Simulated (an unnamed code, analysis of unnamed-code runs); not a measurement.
# Li9S3N (Pm-3m): the host for defect calculations

Aim: the runs on the perfect crystal Li9S3N (Pm-3m) that a defect calculation needs first.

Program: the unnamed code. Level of theory: plane-wave PAW DFT, PBEsol; single point of the host's primitive cell on a dense mesh, in the first sound run; inputs show where later runs differ. Results are calculated unless marked as measured.

## (1) Set-up

Symmetry: Pm-3m, No. 221, cubic system. Conventional cell: a = 5.455 Å, b = 5.455 Å, c = 5.455 Å, α = 90.00°, β = 90.00°, γ = 90.00°. Nearest to Li lie 1 N at 2.05 Å and 3 Li at 2.37 Å and 3 S at 2.48 Å. Nearest to Li lie 8 Li at 2.67 Å and 6 S at 2.73 Å. Nearest to S lie 10 Li at 2.48 to 2.73 Å. N has 8 Li at 2.05 Å nearest. Farther neighbours and most contacts between anions are not listed.

## (2) Primitive cell on a dense mesh

A dense mesh gives the host's converged energy, against which the supercell's sampling is tested.

The input, dense/input.yaml:

```yaml
crystal:
  lattice:
    - [5.4547280184, 0.0, 0.0]
    - [0.0, 5.4547280184, 0.0]
    - [0.0, 0.0, 5.4547280184]
  atoms:
    - { symbol: Li, position: [0.7830372633, 0.2169627367, 0.7830372633] }
    - { symbol: Li, position: [0.2169627367, 0.2169627367, 0.2169627367] }
    - { symbol: Li, position: [0.7830372633, 0.7830372633, 0.7830372633] }
    - { symbol: Li, position: [0.2169627367, 0.7830372633, 0.2169627367] }
    - { symbol: Li, position: [0.7830372633, 0.2169627367, 0.2169627367] }
    - { symbol: Li, position: [0.7830372633, 0.7830372633, 0.2169627367] }
    - { symbol: Li, position: [0.5, 0.5, 0.5] }
    - { symbol: Li, position: [0.2169627367, 0.7830372633, 0.7830372633] }
    - { symbol: Li, position: [0.2169627367, 0.2169627367, 0.7830372633] }
    - { symbol: S, position: [0.5, 0.5, 0.0] }
    - { symbol: S, position: [0.0, 0.5, 0.5] }
    - { symbol: S, position: [0.5, 0.0, 0.5] }
    - { symbol: "N", position: [0.0, 0.0, 0.0] }
basis:
  ecutwfc: 280
  xc_grid: 2
hamiltonian:
  xc: pbesol
kpoints:
  mp_grid: { grid: [5, 5, 5] }
scf:
  occupations: { method: fermi_dirac, width: 0.01 }
  max_iter: 80
```

Launch:

```
> dft run input.yaml --threads 4 --pin off --max-ram 7536MiB --backend cpu --events-out ev --progress --plain --runs-dir out
```

Numbers of over 12 decimals in the logs are rounded to 6 here.

The log of the run:

```text
Warning: basis.ecutwfc = 280 eV is below the records' recommended 420 eV, and the density's cutoff is lower with it unless basis.ecutrho_ratio is high enough to keep the records' density cutoff: compare with a run at a higher cutoff
Engine: dft, aarch64-unknown-linux-gnu
Pseudopotentials: kind: paw
Pseudopotential: Li, paw, valence charge 3, recommended cutoff 420 eV (normal), Li.paw
Pseudopotential: S, paw, valence charge 6, recommended cutoff 420 eV (normal), S.paw
Pseudopotential: N, paw, valence charge 5, recommended cutoff 420 eV (normal), N.paw
Functional definition: PBEsol
  exchange = pbesol_x
  correlation = pbesol_c
Crystal: 13 atoms, lattice volume = 162.300 Å³
Basis set: ecut = 280 eV, 1743 PW (Γ), exchange–correlation on 60×60×60 points (8 copies of the dense FFT grid, shifted against one another)
Bands: 38, of which v1, the nominal top of the filled ones, is band 25 counted from 1 (24 counted from 0)
Symmetry: 48 space group operations
Space group: Pm-3m (ITA 221), of the structure as read, at distance tolerance 5.5e-5 Å
k-points: 10 of 125
Non-local potential: Li, projectors of the file, l = 0: 3, l = 1: 2, l = 2: 1
Non-local potential: S, projectors of the file, l = 0: 2, l = 1: 2, l = 2: 2
Non-local potential: N, projectors of the file, l = 0: 2, l = 1: 2, l = 2: 1
PAW form: soft (Blöchl's): semilocal exchange-correlation on the pseudo side does not see the compensation charge
PAW frozen core: S, regenerated for the run's functional, and the local potential with it (the file was generated under x = pbe(κ = 0.804, μ = 0.219515), c = pbe(β = 0.066725))
PAW frozen core: N, regenerated for the run's functional, and the local potential with it (the file was generated under x = pbe(κ = 0.804, μ = 0.219515), c = pbe(β = 0.066725))
PAW one-centre angular grid: Li, 110 points (default); XC on 64 Gauss nodes
PAW one-centre angular grid: S, 110 points (default); XC on 64 Gauss nodes
PAW one-centre angular grid: N, 110 points (default); XC on 64 Gauss nodes
Initial density: superposition of atomic densities (neutral atoms: chi_scale 0, normalization atom), corrected by the library's trained network
Initial wavefunctions: pseudopotential atomic-orbital guess
Functional: x = pbesol(κ = 0.804, μ = 0.123457), c = pbesol(β = 0.046)
SCF iter   1: F=—  HF=-4873.426749 eV  |F-HF|=—  |Δ(HF+E_count)|=         —  Δρ=1.03e-2  dr2=1.63e-1  ethr=1.77e-3  ⟨swp⟩=8.5  Hψ=2000  notcnv=0  defer=6
preconditioner: auto → Resta (q_TF=auto, 2.242 Å⁻¹)  ε∞=3.5  [insulator: Δε(μ)=2.186 eV  Ē_g=10.338 eV  σ=0.010 eV  W_gap=1.00  n_scr=26 (ndim 8)  ℏωp=16.5 eV  f_vac=0.000  D(μ)=0.00/eV (n_scr^D=0)  ε∞_Penn≈3.5]
SCF iter   2: F=—  HF=-4873.388696 eV  |F-HF|=—  |Δ(HF+E_count)|=   3.81e-2  Δρ=3.72e-3  dr2=2.20e-2  ethr=3.27e-4  ⟨swp⟩=2.0  Hψ=618  notcnv=0  defer=42
SCF iter   3: F=—  HF=-4873.384463 eV  |F-HF|=—  |Δ(HF+E_count)|=   4.23e-3  Δρ=6.27e-4  dr2=7.01e-4  ethr=4.40e-5  ⟨swp⟩=2.0  Hψ=474  notcnv=0  defer=13
automatic band count: iteration 3 solves 31 bands in place of 38: the levels show a gap, and the empty bands left out lie too high to hold charge; the band table lists the bands solved (type scf.n_extra_bands for more)
SCF iter   4: F=—  HF=-4873.384438 eV  |F-HF|=—  |Δ(HF+E_count)|=   2.53e-5  Δρ=1.14e-4  dr2=5.75e-5  ethr=1.40e-6  ⟨swp⟩=2.2  Hψ=421  notcnv=0  defer=13
SCF iter   5: F=—  HF=-4873.383091 eV  |F-HF|=—  |Δ(HF+E_count)|=   1.35e-3  Δρ=2.90e-5  dr2=1.47e-6  ethr=1.15e-7  ⟨swp⟩=2.0  Hψ=546  notcnv=0  defer=13
SCF iter   6: F=-4873.383091 eV  HF=-4873.383091 eV  |F-HF|=1.31e-8  |Δ(HF+E_count)|=   1.00e-7  Δρ=4.77e-6  dr2=4.55e-8  ethr=3.25e-10  ⟨swp⟩=3.0  Hψ=701  notcnv=0
SCF 1 converged in 6 iterations: F = -4873.383091 eV  dr2 = 4.55e-8
  greatest PAW one-centre occupation: 0.999 electrons in one spin orbital (limit 2), on the Li atom at site 8 (counted from 0), in its partial waves of l = 0
SCF converged after 6 iterations
Free energy (F): -4873.383091 eV
Harris-Foulkes:  -4873.383091 eV  (|F-HF|=1.31e-8)
Internal energy: -4873.383091 eV  (E = F + TS)
E sigma→0 (E₀):  -4873.383091 eV
Fermi energy:    4.874974 eV
--- Per-component energies (eV) ---
  E_band       = -743.679283
  E_kinetic    = 658.538484
  E_local      = -1588.363839  (includes V_loc(G=0)·N_el)
  E_nonlocal   = -168.633593
  E_hartree    = 482.935793
  E_xc         = -450.669934
  E_vxc        = -471.763660  (∫ρ·V_xc dr)
  E_paw        = -2051.076692  (= ΣΔE_a)
  E_vpaw       = -139.335408  (= ΣTr[D̂ρ^β])
  E_aug_tail   = 0.009509  (compensation charges beyond the density's cutoff)
  E_ewald      = -1756.336767
  E_core_change = 0.213947  (= ΣΔE_core)
  E_smearing   = -0.000000  (= −TS)
  E_closure    = 0.000000  (closes the sum)
  Σ components = -4873.383091   (vs F -4873.383091, Δ=0.00e0)
```

It took 0.49 s on 4 threads of Arm Neoverse V2, shared host; peak memory 0.39 GiB.

Reading the cycles: dr2 is the Hartree energy of the density residual (eV), the measure of convergence; HF is the Harris–Foulkes estimate of the energy, which meets the free energy F at convergence.

## (3) Self-consistent run

This step: plane-wave PAW DFT, PBEsol; single point of the defect-free supercell, a test of its k-points (unnamed code).

System of this step: Li9S3N (Pm-3m). The cell holds 78 atoms: 54 Li, 18 S and 6 N. Cell: a = 12.197 Å, b = 7.714 Å, c = 10.909 Å, α = 90.0°, β = 90.0°, γ = 108.4°.

The input, pristine.sampling/input.yaml:

```yaml
crystal:
  lattice:
    - [10.9094560367, 5.4547280184, 0.0]
    - [-5.4547280184, 5.4547280184, 0.0]
    - [0.0, 0.0, 10.9094560367]
  atoms:
    - { symbol: Li, position: [0.0, 0.2169627367, 0.3915186316] }
    - { symbol: Li, position: [0.3333333333, 0.8836294034, 0.3915186316] }
    - { symbol: Li, position: [0.6666666667, 0.55029607, 0.3915186316] }
    - { symbol: Li, position: [0.1446418244, 0.0723209122, 0.1084813684] }
    - { symbol: Li, position: [0.4779751577, 0.7389875789, 0.1084813684] }
    - { symbol: Li, position: [0.8113084911, 0.4056542455, 0.1084813684] }
    - { symbol: Li, position: [0.1886915089, 0.5943457545, 0.3915186316] }
    - { symbol: Li, position: [0.5220248423, 0.2610124211, 0.3915186316] }
    - { symbol: Li, position: [0.8553581756, 0.9276790878, 0.3915186316] }
    - { symbol: Li, position: [0.0, 0.7830372633, 0.1084813684] }
    - { symbol: Li, position: [0.3333333333, 0.44970393, 0.1084813684] }
    - { symbol: Li, position: [0.6666666667, 0.1163705966, 0.1084813684] }
    - { symbol: Li, position: [0.0, 0.2169627367, 0.1084813684] }
    - { symbol: Li, position: [0.3333333333, 0.8836294034, 0.1084813684] }
    - { symbol: Li, position: [0.6666666667, 0.55029607, 0.1084813684] }
    - { symbol: Li, position: [0.1886915089, 0.5943457545, 0.1084813684] }
    - { symbol: Li, position: [0.5220248423, 0.2610124211, 0.1084813684] }
    - { symbol: Li, position: [0.8553581756, 0.9276790878, 0.1084813684] }
    - { symbol: Li, position: [0.0, 0.5, 0.25] }
    - { symbol: Li, position: [0.3333333333, 0.1666666667, 0.25] }
    - { symbol: Li, position: [0.6666666667, 0.8333333333, 0.25] }
    - { symbol: Li, position: [0.0, 0.7830372633, 0.3915186316] }
    - { symbol: Li, position: [0.3333333333, 0.44970393, 0.3915186316] }
    - { symbol: Li, position: [0.6666666667, 0.1163705966, 0.3915186316] }
    - { symbol: Li, position: [0.1446418244, 0.0723209122, 0.3915186316] }
    - { symbol: Li, position: [0.4779751577, 0.7389875789, 0.3915186316] }
    - { symbol: Li, position: [0.8113084911, 0.4056542455, 0.3915186316] }
    - { symbol: S, position: [0.0, 0.5, 0.0] }
    - { symbol: S, position: [0.3333333333, 0.1666666667, 0.0] }
    - { symbol: S, position: [0.6666666667, 0.8333333333, 0.0] }
    - { symbol: S, position: [0.1666666667, 0.3333333333, 0.25] }
    - { symbol: S, position: [0.5, 0.0, 0.25] }
    - { symbol: S, position: [0.8333333333, 0.6666666667, 0.25] }
    - { symbol: S, position: [0.1666666667, 0.8333333333, 0.25] }
    - { symbol: S, position: [0.5, 0.5, 0.25] }
    - { symbol: S, position: [0.8333333333, 0.1666666667, 0.25] }
    - { symbol: "N", position: [0.0, 0.0, 0.0] }
    - { symbol: "N", position: [0.3333333333, 0.6666666667, 0.0] }
    - { symbol: "N", position: [0.6666666667, 0.3333333333, 0.0] }
    - { symbol: Li, position: [0.0, 0.2169627367, 0.8915186316] }
    - { symbol: Li, position: [0.3333333333, 0.8836294034, 0.8915186316] }
    - { symbol: Li, position: [0.6666666667, 0.55029607, 0.8915186316] }
    - { symbol: Li, position: [0.1446418244, 0.0723209122, 0.6084813684] }
    - { symbol: Li, position: [0.4779751577, 0.7389875789, 0.6084813684] }
    - { symbol: Li, position: [0.8113084911, 0.4056542455, 0.6084813684] }
    - { symbol: Li, position: [0.1886915089, 0.5943457545, 0.8915186316] }
    - { symbol: Li, position: [0.5220248423, 0.2610124211, 0.8915186316] }
    - { symbol: Li, position: [0.8553581756, 0.9276790878, 0.8915186316] }
    - { symbol: Li, position: [0.0, 0.7830372633, 0.6084813684] }
    - { symbol: Li, position: [0.3333333333, 0.44970393, 0.6084813684] }
    - { symbol: Li, position: [0.6666666667, 0.1163705966, 0.6084813684] }
    - { symbol: Li, position: [0.0, 0.2169627367, 0.6084813684] }
    - { symbol: Li, position: [0.3333333333, 0.8836294034, 0.6084813684] }
    - { symbol: Li, position: [0.6666666667, 0.55029607, 0.6084813684] }
    - { symbol: Li, position: [0.1886915089, 0.5943457545, 0.6084813684] }
    - { symbol: Li, position: [0.5220248423, 0.2610124211, 0.6084813684] }
    - { symbol: Li, position: [0.8553581756, 0.9276790878, 0.6084813684] }
    - { symbol: Li, position: [0.0, 0.5, 0.75] }
    - { symbol: Li, position: [0.3333333333, 0.1666666667, 0.75] }
    - { symbol: Li, position: [0.6666666667, 0.8333333333, 0.75] }
    - { symbol: Li, position: [0.0, 0.7830372633, 0.8915186316] }
    - { symbol: Li, position: [0.3333333333, 0.44970393, 0.8915186316] }
    - { symbol: Li, position: [0.6666666667, 0.1163705966, 0.8915186316] }
    - { symbol: Li, position: [0.1446418244, 0.0723209122, 0.8915186316] }
    - { symbol: Li, position: [0.4779751577, 0.7389875789, 0.8915186316] }
    - { symbol: Li, position: [0.8113084911, 0.4056542455, 0.8915186316] }
    - { symbol: S, position: [0.0, 0.5, 0.5] }
    - { symbol: S, position: [0.3333333333, 0.1666666667, 0.5] }
    - { symbol: S, position: [0.6666666667, 0.8333333333, 0.5] }
    - { symbol: S, position: [0.1666666667, 0.3333333333, 0.75] }
    - { symbol: S, position: [0.5, 0.0, 0.75] }
    - { symbol: S, position: [0.8333333333, 0.6666666667, 0.75] }
    - { symbol: S, position: [0.1666666667, 0.8333333333, 0.75] }
    - { symbol: S, position: [0.5, 0.5, 0.75] }
    - { symbol: S, position: [0.8333333333, 0.1666666667, 0.75] }
    - { symbol: "N", position: [0.0, 0.0, 0.5] }
    - { symbol: "N", position: [0.3333333333, 0.6666666667, 0.5] }
    - { symbol: "N", position: [0.6666666667, 0.3333333333, 0.5] }
basis:
  ecutwfc: 280
  xc_grid: 2
hamiltonian:
  xc: pbesol
kpoints:
  mp_grid: { grid: [1, 1, 1] }
scf:
  occupations: { method: fermi_dirac, width: 0.01 }
  max_iter: 80
```

The log of the run:

```text
[...]
Crystal: 78 atoms, lattice volume = 973.802 Å³
Basis set: ecut = 280 eV, 10397 PW (Γ), exchange–correlation on 144×90×120 points (8 copies of the dense FFT grid, shifted against one another)
Bands: 228, of which v1, the nominal top of the filled ones, is band 150 counted from 1 (149 counted from 0)
Symmetry: 48 space group operations
[...]
k-points: 1
[...]
SCF iter   1: F=—  HF=-29237.557195 eV  |F-HF|=—  |Δ(HF+E_count)|=         —  Δρ=8.87e-3  dr2=5.46e-1  ethr=1.77e-3  ⟨swp⟩=5.0  Hψ=868  notcnv=0  defer=49
[...]
SCF iter   6: F=-29237.399438 eV  HF=-29237.399438 eV  |F-HF|=1.37e-8  |Δ(HF+E_count)|=   1.05e-7  Δρ=3.69e-6  dr2=1.77e-7  ethr=3.25e-10  ⟨swp⟩=3.0  Hψ=399  notcnv=0
SCF 1 converged in 6 iterations: F = -29237.399438 eV  dr2 = 1.77e-7
[...]
SCF converged after 6 iterations
Free energy (F): -29237.399438 eV
[...]
Internal energy: -29237.399438 eV  (E = F + TS)
E sigma→0 (E₀):  -29237.399438 eV
Fermi energy:    4.917691 eV
[...]
```

The job ended after 1.6 s (4 threads; peak memory 0.67 GiB).

Numbers from this step:

* energy over dense mesh: 0.03717 eV/atom

(Part 1 of 3 ends here.)

[Logs are printed without paths, hosts, clocks, repeated set-up lines and the standing remarks that a program may print on its own settings, such as how far it seeks lower states.]

[Hosts, paths, dates, database ids (printed as entryN), source tags and the programs' standing remarks are cut or masked in the printed files.]

[Runs of the host that timed out are not shown.]

[For some hosts the program warned that the k-mesh of the response run may be too coarse for force constants and the static dielectric constant; such warnings are not always shown.]
